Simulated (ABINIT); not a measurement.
# K2LiGaF6 (Fm-3m): changed settings of a GW run in ABINIT

What do changed inputs do to GW on K2LiGaF6 (Fm-3m)?

Main program and level: ABINIT 10.8.3; PBEsol and many-body steps on it, plane waves.

### Step 1. The structure

Symmetry: Fm-3m, No. 225, cubic system. Conventional cell: a = 8.108 Å, b = 8.108 Å, c = 8.108 Å, α = 90.00°, β = 90.00°, γ = 90.00°. K has 12 F at 2.87 Å nearest. Nearest to Li lie 6 F at 2.12 Å. Nearest to Ga lie 6 F at 1.93 Å. Nearest to F lie 1 Ga at 1.93 Å and 1 Li at 2.12 Å and 4 K at 2.87 Å. Farther neighbours and most contacts between anions are not listed.

The cell and positions are those that the Materials Project relaxed with its own functionals (PBE, PBE+U or r2SCAN), kept fixed.

### Step 2. Screening, 2×2×2 mesh, 82 bands, screening to 87.1 eV

This step: ABINIT 10.8.3; RPA screening on PBEsol, plane waves, norm-conserving pseudopotentials.

The RPA dielectric matrix is built and inverted for each q.

File run.abi:

```
acell 3*1.0 Angstrom
rprim 
  -0.000000000000 4.054210000000 4.054210000000
  4.054210000000 0.000000000000 4.054210000000
  4.054210000000 4.054210000000 -0.000000000000
ntypat 4
znucl 19 3 31 9
natom 10
typat 1 1 2 3 4 4 4 4 4 4
xred 
  0.750000000000 0.750000000000 0.750000000000
  0.250000000000 0.250000000000 0.250000000000
  0.500000000000 0.500000000000 0.500000000000
  0.000000000000 0.000000000000 0.000000000000
  0.761506000000 0.238494000000 0.238494000000
  0.238494000000 0.238494000000 0.761506000000
  0.238494000000 0.761506000000 0.761506000000
  0.238494000000 0.761506000000 0.238494000000
  0.761506000000 0.238494000000 0.761506000000
  0.761506000000 0.761506000000 0.238494000000
pp_dirpath "pseudos"
pseudos "K.upf, Li.upf, Ga.upf, F.upf"
ecut 36
ngkpt 2 2 2
nshiftk 1
shiftk 0 0 0
kptopt 1
chksymbreak 0
istwfk *1
occopt 1
irdwfk 1
optdriver 3
nband 82
ecuteps 3.2
inclvkb 2
awtr 1
symchi 1
indata_prefix "in"
outdata_prefix "out"
tmpdata_prefix "tmp"
```

The run is started by

```sh
$ OMP_NUM_THREADS=1 mpirun -n 4 abinit run.abi > log
```

Log:

```text
.Version 10.8.3 of ABINIT. v10.8.2 released Aug 2026.

 Symmetries : space group Fm -3 m (#225); Bravais cF (face-center cubic)
[... echo of the input left out ...]
== DATASET  1 ==================================================================
-   mpi_nproc: 4, omp_nthreads: 1 (-1 if OMP is not activated)

--- !DatasetInfo
iteration_state: {dtset: 1, }
dimensions: {natom: 10, nkpt: 3, mband: 82, nsppol: 1, nspinor: 1, nspden: 1, mpw: 9377, }
cutoff_energies: {ecut:  36.0, pawecutdg:  -1.0, }
electrons: {nelect:   7.60000000E+01, charge:   0.00000000E+00, occopt:   1.00000000E+00, tsmear:   1.00000000E-02, }

 SCREENING: Calculation of the susceptibility and dielectric matrices

 Based on a program developped by R.W. Godby, V. Olevano, G. Onida, and L. Reining.
 Incorporated in ABINIT by V. Olevano, G.-M. Rignanese, and M. Torrent.
.Using double precision arithmetic ; gwpc =  8

[... cell and pseudopotentials left out ...]
--------------------------------------------------------------------------------

 ==== K-mesh for the wavefunctions ====
 Number of points in the irreducible wedge :     3
[... list of points left out ...]
 Together with 48 symmetry operations and time-reversal symmetry
 yields     8 points in the full Brillouin Zone.

 ==== Q-mesh for the screening function ====
 Number of points in the irreducible wedge :     3
[... list of points left out ...]
 Together with 48 symmetry operations and time-reversal symmetry
 yields     8 points in the full Brillouin Zone.

 setmesh: FFT mesh size selected  =    40x   40x   40
          total number of points  =        64000

 vcoul_init : cutoff-mode = AUXILIARY_FUNCTION
 q-points for optical limit:   1
     1)      0.000010    0.000020    0.000030

- screening: taking advantage of time-reversal symmetry
- Maximum band index for partially occupied states nbvw = 38
- Remaining bands to be divided among processors   nbcw = 44
- Number of bands treated by each node ~11

 Number of electrons calculated from density =   76.0000; Expected =   76.0000
 average of density, n =  0.084502
 r_s =    1.4137
 omega_plasma =   28.0408 [eV]

 calculating chi0 at frequencies [eV] :
  1    0.000000E+00    0.000000E+00
  2    0.000000E+00    2.804076E+01

--------------------------------------------------------------------------------
  q-point number  1        q = ( 0.000000, 0.000000, 0.000000) [r.l.u.]
--------------------------------------------------------------------------------
[... chi0 elements left out ...]
 For q-point:  0.000010 0.000020 0.000030
  dielectric constant =   2.0504
  dielectric constant without local fields =   2.2008

  Average fulfillment of the sum rule on Im[epsilon] for q-point    1 :     22.70  [%]
[... wings left out ...]
  q-point number  2        q = ( 0.500000, 0.000000, 0.000000) [r.l.u.]
--------------------------------------------------------------------------------
[... chi0 elements left out ...]
  Average fulfillment of the sum rule on Im[epsilon] for q-point    2 :     28.22  [%]

 [... 1 further q-points ...]
```

Elapsed: 37 s, on 4 MPI ranks of Arm Neoverse N1, shared host; peak memory 1.5 GiB; 2.4 min of CPU time.

This step gave:

* ε∞ with local fields, on this mesh, along the program's q direction: 2.050
* the same without local fields: 2.201
* plasma frequency: 28.04 eV
* plane waves in the screening matrix: 259

Local fields lower ε∞ by 7 %. On a Γ-centred mesh this coarse the value itself is usually too large, while a short band sum pulls it down.

### Step 3. Base

The self-energy is evaluated for the states that the input lists, and the levels follow from it, in one-shot runs by the linearised quasiparticle equation.

This step: G0W0 on PBEsol, plane waves, norm-conserving pseudopotentials.

run.abi: that of step 2 with these lines changed.

```diff
@@ -31,8 +31,15 @@
 irdwfk 1
-optdriver 3
+optdriver 4
 nband 82
+gwcalctyp 0
+ecutsigx 36
+symsigma 1
+nkptgw 1
+kptgw 
+  0.0000000000 0.0000000000 0.0000000000
+bdgw 
+  36 42
 ecuteps 3.2
-inclvkb 2
-awtr 1
-symchi 1
+irdscr 1
+ppmodel 1
 indata_prefix "in"
```

Log:

```text
.Version 10.8.3 of ABINIT. v10.8.2 released Aug 2026.

 Symmetries : space group Fm -3 m (#225); Bravais cF (face-center cubic)
[... echo of the input left out ...]
== DATASET  1 ==================================================================
-   mpi_nproc: 4, omp_nthreads: 1 (-1 if OMP is not activated)

--- !DatasetInfo
iteration_state: {dtset: 1, }
dimensions: {natom: 10, nkpt: 3, mband: 82, nsppol: 1, nspinor: 1, nspden: 1, mpw: 9377, }
cutoff_energies: {ecut:  36.0, pawecutdg:  -1.0, }
electrons: {nelect:   7.60000000E+01, charge:   0.00000000E+00, occopt:   1.00000000E+00, tsmear:   1.00000000E-02, }

 SIGMA: Calculation of the GW corrections

 Based on a program developped by R.W. Godby, V. Olevano, G. Onida, and L. Reining.
 Incorporated in ABINIT by V. Olevano, G.-M. Rignanese, and M. Torrent.
.Using double precision arithmetic ; gwpc =  8

[... cell and pseudopotentials left out ...]
--------------------------------------------------------------------------------

 ==== K-mesh for the wavefunctions ====
 Number of points in the irreducible wedge :     3
[... list of points left out ...]
 Together with 48 symmetry operations and time-reversal symmetry
 yields     8 points in the full Brillouin Zone.

 ==== Q-mesh for screening function ====
 Number of points in the irreducible wedge :     3
[... list of points left out ...]
 Together with 48 symmetry operations and time-reversal symmetry
 yields     8 points in the full Brillouin Zone.

 vcoul_init : cutoff-mode = AUXILIARY_FUNCTION
 q-points for optical limit:   1
     1)      0.000010    0.000020    0.000030
 setmesh: FFT mesh size selected  =    60x   60x   60
          total number of points  =       216000

 Number of electrons calculated from density =   76.0000; Expected =   76.0000
 average of density, n =  0.084502
 r_s =    1.4137
 omega_plasma =   28.0408 [eV]

 === KS Band Gaps ===
  >>>> For spin  1
   Minimum direct gap =   6.0148 [eV], located at k-point      :   0.0000  0.0000  0.0000
   Fundamental gap    =   6.0148 [eV], Top of valence bands at :   0.0000  0.0000  0.0000
                                       Bottom of conduction at :   0.0000  0.0000  0.0000
 SIGMA fundamental parameters:
 PLASMON POLE MODEL  1
 number of plane-waves for SigmaX                 9377
 number of plane-waves for SigmaC and W            259
 number of plane-waves for wavefunctions          9377
 number of bands                                    82
 number of independent spin polarizations            1
 number of spinorial components                      1
 number of k-points in IBZ                           3
 number of q-points in IBZ                           3
 number of symmetry operations                      48
 number of k-points in BZ                            8
 number of q-points in BZ                            8
 number of frequencies for dSigma/dE                 9
 frequency step for dSigma/dE [eV]                0.25
 number of omega for Sigma on real axis              0
 max omega for Sigma on real axis  [eV]           0.00
 zcut for avoiding poles [eV]                     0.10

 EPSILON^-1 parameters (SCR file):
 dimension of the eps^-1 matrix on file            259
 dimension of the eps^-1 matrix used               259
 number of plane-waves for wavefunctions          9377
 number of bands                                    82
 number of q-points in IBZ                           3
 number of frequencies                               2
 number of real frequencies                          1
 number of imag frequencies                          1

 matrix elements of self-energy operator (all in [eV])

 Perturbative Calculation

--- !SelfEnergy_ee
iteration_state: {dtset: 1, }
kpoint     : [   0.000,    0.000,    0.000, ]
spin       : 1
KS_gap     :    6.015
QP_gap     :   10.267
Delta_QP_KS:    4.252
data: !SigmaeeData |
     Band     E0 <VxcDFT>   SigX SigC(E0)      Z dSigC/dE  Sig(E)    E-E0       E
       36  -0.207 -22.688 -30.153   5.194   0.811  -0.233 -24.530  -1.841  -2.048
       37  -0.207 -22.688 -30.153   5.194   0.811  -0.233 -24.530  -1.841  -2.048
       38  -0.207 -22.688 -30.153   5.194   0.811  -0.233 -24.530  -1.841  -2.048
       39   5.808 -13.743  -8.992  -2.031   0.886  -0.128 -11.332   2.411   8.218
       40   9.664 -11.069  -5.686  -2.170   0.898  -0.113  -8.183   2.885  12.549
       41   9.664 -11.069  -5.686  -2.170   0.898  -0.113  -8.183   2.885  12.549
       42   9.664 -11.069  -5.686  -2.170   0.898  -0.113  -8.183   2.885  12.549

== END DATASET(S) ==============================================================
================================================================================

 -outvars: echo values of variables after computation  --------
           etotal      0.0000000000E+00
            nband          82
             nkpt           3
          spgroup         225
 [... the other variables as echoed above ...]

 Calculation completed.
```

The job ended after 11 s (4 MPI ranks; peak memory 1.1 GiB).

Numbers from this step:

```
G0W0 gap on the points computed              : 10.27 eV
starting gap on the mesh                     : 6.015 eV
k of the valence top                         : 0, 0, 0
k of the conduction bottom                   : 0, 0, 0
Z at the valence top                         : 0.811
Z at the conduction bottom                   : 0.886
least direct G0W0 gap on the computed points : 10.27 eV
```

The gap on the mesh goes from 6.01 eV to 10.27 eV, a correction of +4.25 eV.

### Step 4. No symmetry in the self-energy

run.abi: that of step 3 with these lines changed.

```diff
@@ -35,3 +35,3 @@
 ecutsigx 36
-symsigma 1
+symsigma 0
 nkptgw 1
```

Log:

```text
.Version 10.8.3 of ABINIT. v10.8.2 released Aug 2026.

 Symmetries : space group Fm -3 m (#225); Bravais cF (face-center cubic)
[... echo of the input left out ...]
== DATASET  1 ==================================================================
-   mpi_nproc: 4, omp_nthreads: 1 (-1 if OMP is not activated)

--- !DatasetInfo
iteration_state: {dtset: 1, }
dimensions: {natom: 10, nkpt: 3, mband: 82, nsppol: 1, nspinor: 1, nspden: 1, mpw: 9377, }
cutoff_energies: {ecut:  36.0, pawecutdg:  -1.0, }
electrons: {nelect:   7.60000000E+01, charge:   0.00000000E+00, occopt:   1.00000000E+00, tsmear:   1.00000000E-02, }

 SIGMA: Calculation of the GW corrections

 Based on a program developped by R.W. Godby, V. Olevano, G. Onida, and L. Reining.
 Incorporated in ABINIT by V. Olevano, G.-M. Rignanese, and M. Torrent.
.Using double precision arithmetic ; gwpc =  8

[... cell and pseudopotentials left out ...]
--------------------------------------------------------------------------------

 ==== K-mesh for the wavefunctions ====
 Number of points in the irreducible wedge :     3
[... list of points left out ...]
 Together with 48 symmetry operations and time-reversal symmetry
 yields     8 points in the full Brillouin Zone.

 ==== Q-mesh for screening function ====
 Number of points in the irreducible wedge :     3
[... list of points left out ...]
 Together with 48 symmetry operations and time-reversal symmetry
 yields     8 points in the full Brillouin Zone.

 vcoul_init : cutoff-mode = AUXILIARY_FUNCTION
 q-points for optical limit:   1
     1)      0.000010    0.000020    0.000030
 setmesh: FFT mesh size selected  =    60x   60x   60
          total number of points  =       216000

 Number of electrons calculated from density =   76.0000; Expected =   76.0000
[...]
number of q-points in BZ                            8
 number of frequencies for dSigma/dE                 9
 frequency step for dSigma/dE [eV]                0.25
 number of omega for Sigma on real axis              0
 max omega for Sigma on real axis  [eV]           0.00
 zcut for avoiding poles [eV]                     0.10

 EPSILON^-1 parameters (SCR file):
 dimension of the eps^-1 matrix on file            259
 dimension of the eps^-1 matrix used               259
 number of plane-waves for wavefunctions          9377
 number of bands                                    82
 number of q-points in IBZ                           3
 number of frequencies                               2
 number of real frequencies                          1
 number of imag frequencies                          1

 matrix elements of self-energy operator (all in [eV])

 Perturbative Calculation

--- !SelfEnergy_ee
iteration_state: {dtset: 1, }
kpoint     : [   0.000,    0.000,    0.000, ]
spin       : 1
KS_gap     :    6.015
QP_gap     :   10.267
Delta_QP_KS:    4.252
data: !SigmaeeData |
     Band     E0 <VxcDFT>   SigX SigC(E0)      Z dSigC/dE  Sig(E)    E-E0       E
       36  -0.207 -22.688 -30.154   5.194   0.811  -0.233 -24.529  -1.841  -2.048
       37  -0.207 -22.688 -30.153   5.194   0.811  -0.233 -24.530  -1.842  -2.049
       38  -0.207 -22.688 -30.154   5.194   0.811  -0.233 -24.530  -1.841  -2.048
       39   5.808 -13.743  -8.992  -2.031   0.886  -0.128 -11.332   2.411   8.218
       40   9.664 -11.069  -5.686  -2.170   0.898  -0.113  -8.183   2.885  12.549
       41   9.664 -11.069  -5.686  -2.170   0.898  -0.113  -8.183   2.885  12.549
       42   9.664 -11.069  -5.686  -2.170   0.898  -0.113  -8.183   2.885  12.549

== END DATASET(S) ==============================================================
================================================================================

 -outvars: echo values of variables after computation  --------
           etotal      0.0000000000E+00
            nband          82
             nkpt           3
          spgroup         225
 [... the other variables as echoed above ...]

 Calculation completed.
```

The job ended after 17 s (4 MPI ranks; peak memory 1.3 GiB; 69 s of CPU time).

This step gave:

* G0W0 gap on the points computed: 10.27 eV
* starting gap on the mesh: 6.015 eV
* k of the valence top: 0, 0, 0
* k of the conduction bottom: 0, 0, 0
* Z at the valence top: 0.811
* Z at the conduction bottom: 0.886
* least direct G0W0 gap on the computed points: 10.27 eV

Against G0W0 in ABINIT (2×2×2 mesh, 82 bands, screening to 87.1 eV, Godby-Needs plasmon pole), the gap moves by +0.000 eV.

### Step 5. Smaller part of the screening matrix

run.abi: that of step 4 with these lines changed.

```diff
@@ -35,3 +35,3 @@
 ecutsigx 36
-symsigma 0
+symsigma 1
 nkptgw 1
@@ -41,3 +41,3 @@
   36 42
-ecuteps 3.2
+ecuteps 0.8
 irdscr 1
```

Log:

```text
.Version 10.8.3 of ABINIT. v10.8.2 released Aug 2026.

 Symmetries : space group Fm -3 m (#225); Bravais cF (face-center cubic)
[... echo of the input left out ...]
== DATASET  1 ==================================================================
-   mpi_nproc: 4, omp_nthreads: 1 (-1 if OMP is not activated)

--- !DatasetInfo
iteration_state: {dtset: 1, }
dimensions: {natom: 10, nkpt: 3, mband: 82, nsppol: 1, nspinor: 1, nspden: 1, mpw: 9377, }
cutoff_energies: {ecut:  36.0, pawecutdg:  -1.0, }
electrons: {nelect:   7.60000000E+01, charge:   0.00000000E+00, occopt:   1.00000000E+00, tsmear:   1.00000000E-02, }

 SIGMA: Calculation of the GW corrections

 Based on a program developped by R.W. Godby, V. Olevano, G. Onida, and L. Reining.
 Incorporated in ABINIT by V. Olevano, G.-M. Rignanese, and M. Torrent.
.Using double precision arithmetic ; gwpc =  8

[... cell and pseudopotentials left out ...]
--------------------------------------------------------------------------------

 ==== K-mesh for the wavefunctions ====
 Number of points in the irreducible wedge :     3
[... list of points left out ...]
 Together with 48 symmetry operations and time-reversal symmetry
 yields     8 points in the full Brillouin Zone.

 ==== Q-mesh for screening function ====
 Number of points in the irreducible wedge :     3
[... list of points left out ...]
 Together with 48 symmetry operations and time-reversal symmetry
 yields     8 points in the full Brillouin Zone.

 vcoul_init : cutoff-mode = AUXILIARY_FUNCTION
 q-points for optical limit:   1
     1)      0.000010    0.000020    0.000030
 setmesh: FFT mesh size selected  =    60x   60x   60
          total number of points  =       216000

 Number of electrons calculated from density =   76.0000; Expected =   76.0000
[...]
number of q-points in BZ                            8
 number of frequencies for dSigma/dE                 9
 frequency step for dSigma/dE [eV]                0.25
 number of omega for Sigma on real axis              0
 max omega for Sigma on real axis  [eV]           0.00
 zcut for avoiding poles [eV]                     0.10

 EPSILON^-1 parameters (SCR file):
 dimension of the eps^-1 matrix on file            259
 dimension of the eps^-1 matrix used                27
 number of plane-waves for wavefunctions          9377
 number of bands                                    82
 number of q-points in IBZ                           3
 number of frequencies                               2
 number of real frequencies                          1
 number of imag frequencies                          1

 matrix elements of self-energy operator (all in [eV])

 Perturbative Calculation

--- !SelfEnergy_ee
iteration_state: {dtset: 1, }
kpoint     : [   0.000,    0.000,    0.000, ]
spin       : 1
KS_gap     :    6.015
QP_gap     :   12.305
Delta_QP_KS:    6.290
data: !SigmaeeData |
     Band     E0 <VxcDFT>   SigX SigC(E0)      Z dSigC/dE  Sig(E)    E-E0       E
       36  -0.207 -22.688 -30.153   2.923   0.885  -0.129 -26.710  -4.022  -4.229
       37  -0.207 -22.688 -30.153   2.923   0.885  -0.129 -26.710  -4.022  -4.229
       38  -0.207 -22.688 -30.153   2.923   0.885  -0.129 -26.710  -4.022  -4.229
       39   5.808 -13.743  -8.992  -2.238   0.903  -0.107 -11.474   2.269   8.076
       40   9.664 -11.069  -5.686  -2.316   0.906  -0.103  -8.289   2.780  12.444
       41   9.664 -11.069  -5.686  -2.316   0.906  -0.103  -8.289   2.780  12.444
       42   9.664 -11.069  -5.686  -2.316   0.906  -0.103  -8.289   2.780  12.444

== END DATASET(S) ==============================================================
================================================================================

 -outvars: echo values of variables after computation  --------
           etotal      0.0000000000E+00
            nband          82
             nkpt           3
          spgroup         225
 [... the other variables as echoed above ...]

 Calculation completed.
```

Wall time 8.1 s (4 MPI ranks); peak memory 1.1 GiB; 32 s of CPU time.

This step gave:

| Property | Result |
| --- | --- |
| G0W0 gap on the points computed | 12.30 eV |
| starting gap on the mesh | 6.015 eV |
| k of the valence top | 0, 0, 0 |
| k of the conduction bottom | 0, 0, 0 |
| Z at the valence top | 0.885 |
| Z at the conduction bottom | 0.903 |
| least direct G0W0 gap on the computed points | 12.30 eV |

[end of part 1 of 2]

[Paths, hosts, dates, memory and timing lines, banners, echoed tables and standing remarks are left out of the program output.]

[Logs are printed without paths, hosts, clocks, repeated set-up lines and the standing remarks that a program may print on its own settings, such as how far it seeks lower states.]

[Runs of the session that timed out or met a known fault of the program may be left out.]

[Hosts, paths, dates, database ids (printed as entryN), source tags and the programs' standing remarks are cut or masked in the printed files.]

[G0W0 gaps are taken among the corrected bands and points alone; a level outside them can change the order at an edge.]

[Where the unnamed code stands beside ABINIT at settings called matched, ABINIT's density can come from a denser mesh and the files from another edition; pairs whose starting gaps differed by over 0.03 eV were left out, so agreement reads better than it is.]
